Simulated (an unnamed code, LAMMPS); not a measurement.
# Which site? a vacancy of P in glassy 65P2O5-35BaO (mol %) (89 atoms): runs compared

Aim: make a vacancy of P at several sites of glassy 65P2O5-35BaO (mol %) (89 atoms), relax each, and compare their energies.

Computed with the unnamed code: Kohn-Sham DFT, PBE, PAW (set soft_2), plane waves.

### 1. The cell as built

The cell holds 89 atoms: 22 P, 6 Ba and 61 O. Cell: a = 11.103 Å, b = 11.103 Å, c = 11.103 Å, α = 90.0°, β = 90.0°, γ = 90.0°. 89 atoms (22 P, 6 Ba, 61 O) placed at random at 3.09 g/cm³, melted at 4000 K for 10 ps at fixed volume with the Morse and Coulomb pair potential with partial charges (Pedone, Malavasi, Menziani, Cormack and Segre, J. Phys. Chem. B 110, 11780 (2006)). Quenched from 4000 K to 300 K at 10 K/ps and fixed volume, held 10 ps at zero pressure.

Limits known from the start: The quench rate of 10 K/ps is orders of magnitude faster than experiment, which tends to freeze in extra defects. The starting topology of bonds comes from the classical model, and needn't be the one that DFT or experiment would give. Only the Γ point is sampled, in a cell whose shortest periodic width is 11 Å. The levels lack spin–orbit coupling, which is large for the heavy elements here.

### 2. The reference run

The reference is a single point at the end of the relaxation.

Every defect cell starts from the geometry of this run and is relaxed in the fixed cell.

Its input, with most atom lines left out:

```yaml
crystal:
  lattice:
    - [11.10273, 0.0, 0.0]
    - [0.0, 11.10273, 0.0]
    - [0.0, 0.0, 11.10273]
  atoms:
    - { symbol: P, position: [0.35315, 0.41425, 0.25258] }
    - { symbol: P, position: [0.14293, 0.77601, 0.10312] }
    - { symbol: P, position: [0.98553, 0.94759, 0.96562] }
    - { symbol: P, position: [0.51624, 0.94137, 0.35728] }
    - { symbol: P, position: [0.77863, 0.06542, 0.67646] }
    - { symbol: P, position: [0.37054, 0.00712, 0.72097] }
    - { symbol: P, position: [0.78514, 0.50558, 0.13674] }
    [... atom lines 8 to 89 left out ...]
kpoints:
  mp_grid: { grid: [1, 1, 1] }
hamiltonian:
  xc: pbe
scf:
  occupations: { method: fixed }
output:
  forces: true
  stress: true
  populations: true
  dos:
    method: { smearing: { sigma: 0.08 } }
    de: 0.1
    projected: { site_lists: { Ba: [Ba], O: [O], P: [P] } }
  eigenvalues: true
  write_density: true
  write_potential: true
  volumetric_format: npy
  elf: true
```

- free energy per atom: -977.3358 eV/atom
- r.m.s. force component: 0.01115 eV/Å
- pressure: 0.4539 GPa

Filled and empty levels are parted by 4.07 eV (at Γ alone); a semilocal functional tends to put such gaps too low. In a disordered cell it changes from sample to sample, and tail or defect levels can set it.

### 3. The runs

Each row is one run, on 4 threads of Arm Neoverse V1, shared host. The free energy is the program's total, comparable only between runs with the same functional, potentials and atoms.

```
                                 run  atoms                outcome  ionic steps, all passes  free energy (eV)     time  host memory (GiB)
           Single point at the start     89              converged                        -        -86968.515     14 s                1.5
                          Relaxation     89              converged                       45        -86982.887  7.9 min                1.5
Single point at the relaxed geometry     89              converged                        -        -86982.887     27 s                1.7
              Vacancy of P, site P14     88  cut at the time limit                       25        -86217.051   21 min                2.8
              Vacancy of P, site P13     88  cut at the time limit                       14        -86217.606   15 min                3.1
               Vacancy of P, site P3     88  cut at the time limit                        9        -86215.569    9 min                2.7
               Vacancy of P, site P7     88  cut at the time limit                        4        -86214.160  4.8 min                2.7
```

In some runs the program notes that the exchange-correlation potential is rough where the density is thin.

The surroundings of site P13, the cheapest one, where its relaxation stopped: 13 atoms, nearest first, with positions taken from that point. Atoms keep their numbers of the cell before the removal, where the removed atom was number 13.

```
atom      x      y      z  distance (Å)  bonds
 O29  -0.17   0.98   0.02          0.99      2
 O34  -1.07   0.16  -0.12          1.09      2
 O52   1.57  -1.08   0.81          2.07      2
 O83   1.58  -0.12  -1.64          2.28      2
 P16   2.73  -0.32   1.38          3.07      4
Ba27   1.29  -2.54  -1.44          3.19      6
 O71   2.20   0.80   2.41          3.36      2
 O74  -2.17   2.12   1.68          3.46      2
 O80  -2.73  -1.62  -1.45          3.50      2
 O82  -0.22   1.90  -3.21          3.73      3
 O86   3.82   0.18   0.46          3.85      3
Ba26  -2.03   3.12  -0.96          3.85      8
Ba25   2.76   1.98  -1.92          3.91      6
```

The column of bonds counts only the pairs O-O within 1.49 Å, O-P within 2.11 Å, O-Ba within 3.29 Å; other neighbours, such as metal atoms beside each other in a compound, aren't counted, and periodic images can show an atom twice.

### 4. The sites compared

All these cells hold the same atoms, so their energies can be compared with no chemical potential.

```
 site  neighbours  mean distance (Å)  atoms within 6 Å  energy over the best site (eV)  before relaxation (eV)  gain on relaxing (eV)
P13 *          O4               1.58                51                            0.00                    1.20                   5.56
P14 *          O4               1.56                61                            0.56                    0.00                   3.80
 P3 *          O4               1.56                58                            2.04                    0.04                   2.36
 P7 *          O4               1.56                56                            3.45                    0.39                   1.30
```

* The relaxation didn't finish, so this cell's energy would fall further, and differences against it can move either way. Neighbours are those of the relaxed host within 2.11 Å (O-P); other pairs aren't counted.

### 5. Findings

The cheapest site is P13 (4 neighbours, O4, relaxation unfinished); the dearest, P7 (4 neighbours, O4, relaxation unfinished), costs 3.4 eV more. Over 4 sites the energy falls with the mean distance to neighbours (correlation -0.71), though four sites are too few to show a cause. The chemistry differs between sites, which can decide the order more than coordination does: at P13 an O–O bond under 1.6 Å formed and O moved to within 1.0 Å of the empty place; at P14 an O–O bond under 1.6 Å formed and O moved to within 0.7 Å of the empty place; at P7 O moved to within 0.9 Å of the empty place. At P14 (largest move 1.8 Å) other atoms changed place, so the end state is more than the plain defect. Relaxation changes the order: the best site before relaxing was P14.

Caveats: Defects are neutral and interact with their images. The reference ran with fixed occupations, but 4 of the 4 defect cells with fermi-dirac smearing of 0.025 eV, spin polarised. In a disordered cell the relaxation can also rearrange atoms far from the site. In the spin-polarised runs the search for a state of lower energy was switched off. Only 4 of the 22 P sites were tried; unless symmetry makes the others alike to these, a cheaper one may exist.

The DFT runs together took 58 min of wall time.

[Logs are printed without paths, hosts, clocks, repeated set-up lines and the standing remarks that a program may print on its own settings, such as how far it seeks lower states.]

[Hosts, paths, dates, database ids (printed as entryN), source tags and the programs' standing remarks are cut or masked in the printed files.]
